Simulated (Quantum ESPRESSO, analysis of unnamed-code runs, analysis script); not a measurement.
# Calculated records

### V_O in Li2O (Fm-3m): levels and formation energies (Quantum ESPRESSO)

The cell holds 80 atoms: 54 Li and 26 O. Its edges and angles: a = 9.787 Å, b = 9.787 Å, c = 9.787 Å, α = 60.0°, β = 60.0°, γ = 60.0°. It derives from Li2O (space group Fm-3m). Nearest the centre at fractional (0.667, 0.333, 0.667): Li31 at 2.08 Å, Li62 at 2.08 Å, Li40 at 2.08 Å, Li34 at 2.09 Å, Li44 at 2.09 Å, Li58 at 2.09 Å, Li68 at 2.09 Å, Li71 at 2.09 Å.

| Item | Value |
| --- | --- |
| method | Quantum ESPRESSO plane-wave DFT, PBEsol, GBRV 1.5 PBEsol potentials; relaxation of all atoms of a defect supercell (and 2 further levels or steps) |
| program | Quantum ESPRESSO 7.5 and analysis script |
| settings of one run | k points one point (1/4, 1/4, 1/4), cutoff 544.228 eV, 163 bands, potential files Li: li_pbesol_v1.4.uspp.F.UPF, O: o_pbesol_v1.2.uspp.F.UPF, valence Li: 3.0, O: 6.0 e, potential kinds Li: us, O: us, strain 0.007 linear, eps taken at zero strain, pp set GBRV 1.5 PBEsol, ecut scale 0.9, cell from relaxed with Quantum ESPRESSO at this level in an earlier run |
| cost | 3 runs, 10 min in all on 2 MPI ranks of Arm Neoverse V2, shared host (the runs of this entry) |
| notes | Limits: one k-point off the zone centre stands for the whole zone; PBEsol makes the gap too small and tends to spread out bound carriers. |
| gap of the host | 4.85 eV |
| level (plus 2/plus 1) | 1.27 eV above the valence top |
| level (plus 1/0) | 2.55 eV above the valence top |
| formation energy at charge plus 2, Fermi level at the valence top, the exchanged atoms from their elements | 2.72 eV |
| formation energy at charge plus 1, Fermi level at the valence top, the exchanged atoms from their elements | 3.99 eV |
| formation energy at charge 0, Fermi level at the valence top, the exchanged atoms from their elements | 6.54 eV |

With Quantum ESPRESSO, V_O has (+2/+1) at 1.27 and (+1/0) at 2.55 eV above the valence top, in a gap of 4.85 eV (charges 0 to +2 were run). The largest correction, 0.861 eV at charge +2, is 1.285 eV from the point charge and -0.423 eV from the shift.

[Hosts, paths, dates, database ids (printed as entryN), source tags and the programs' standing remarks are cut or masked in the printed files.]
